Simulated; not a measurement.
# MgTe (Fm-3m): vibrational entropy S against temperature, fitted and tested on a withheld row

System: MgTe (Fm-3m), 1 Mg and 1 Te in the cell. Cell as run: a = 4.134, b = 4.134, c = 4.134 Å, angles 60.0, 60.0, 60.0°, 2 atoms. From the study “MgTe (Fm-3m): from the cell to its phonons”.

Method: DFT LDA, scalar-relativistic, plane waves, PAW; PAW set soft_1. Settings shared by all rows: cutoff 420 eV, 12×12×12 k-mesh, 4×4×4 q-mesh, fixed occupations, PAW set soft 1. Without the field, the optical modes at Γ form one degenerate level at 161 cm⁻¹. With the macroscopic field of the longitudinal modes the top of the zone-centre spectrum lies at 253 cm⁻¹, against 161 cm⁻¹ without it. Spin-orbit coupling is left out, which can matter for the heavy elements here. These are harmonic frequencies at zero temperature: anharmonic shifts, linewidths and thermal expansion are left out.

Harmonic thermodynamic functions per atom, from the density of states. Interpolated from a 4×4×4 q mesh.

The table, with one value held back:

```csv
temperature (K),vibrational entropy S (J/mol-atom/K)
0,0.00
50,5.84
100,15.76
200,30.21
300,39.72
400,46.68
500,52.14
600,56.63
700,?
800,63.75
900,66.67
1000,69.29
```

**Question.** Choose a law, fit it, and give the withheld vibrational entropy S (temperature = 700 K).

**Law.** At high temperature the harmonic entropy is S = 3R [ln(T/θ₀) + 1] + b/T², with kθ₀ the geometric mean of ħω, so S − 3R ln T is a straight line in 1/T² (3R = 24.943 J/(mol K), T in K). Only rows from 300 K up are used. In symbols, S − 3R ln T = c0 + c1 (10⁴/T²), with vibrational entropy S in J/mol-atom/K.

**Fit.** Least squares on 7 rows: the means are 0.0399084 for 10⁴/T² and -102.876 for S − 3R ln T; the sums about the means are Sxx = 0.00797109 and Sxy = 0.036552. So c1 = Sxy/Sxx = 4.5856 and c0 = -102.876 − c1 × 0.0399084 = -103.059.

```
temperature (K)    10⁴/T²  S − 3R ln T  computed     fit  computed − fit
            300   0.11111    -102.5517     39.72  39.722          -0.002
            400    0.0625    -102.7675     46.68  46.675           0.005
            500      0.04    -102.8735     52.14  52.138           0.002
            600  0.027778    -102.9312     56.63  56.630           0.000
            800  0.015625    -102.9869     63.75  63.750           0.000
            900  0.012346    -103.0049     66.67  66.672          -0.002
           1000      0.01    -103.0129     69.29  69.290           0.000
```

The intercept is 3R (1 − ln θ₀), so θ₀ = exp(1 − c0/3R) = 169 K, or 118 cm⁻¹.

**Prediction.** At temperature = 700 K, 10⁴/T² = 0.020408, the fit gives S − 3R ln T = -102.9654, so the law predicts 60.441 J/mol-atom/K. The computed value is 60.44 J/mol-atom/K, within one unit of its last digit of the prediction. The row lies between fitted rows, so this is an interpolation.

The run (DFPT phonons, LDA, MgTe, 2 atoms, k-mesh 12×12×12, cutoff 420 eV, q-mesh 4×4×4) took 3.9 min on 4 threads of Arm Neoverse V2, shared host.

[Logs are printed without paths, hosts, clocks, repeated set-up lines and the standing remarks that a program may print on its own settings, such as how far it seeks lower states.]

[Hosts, paths, dates, database ids (printed as entryN), source tags and the programs' standing remarks are cut or masked in the printed files.]
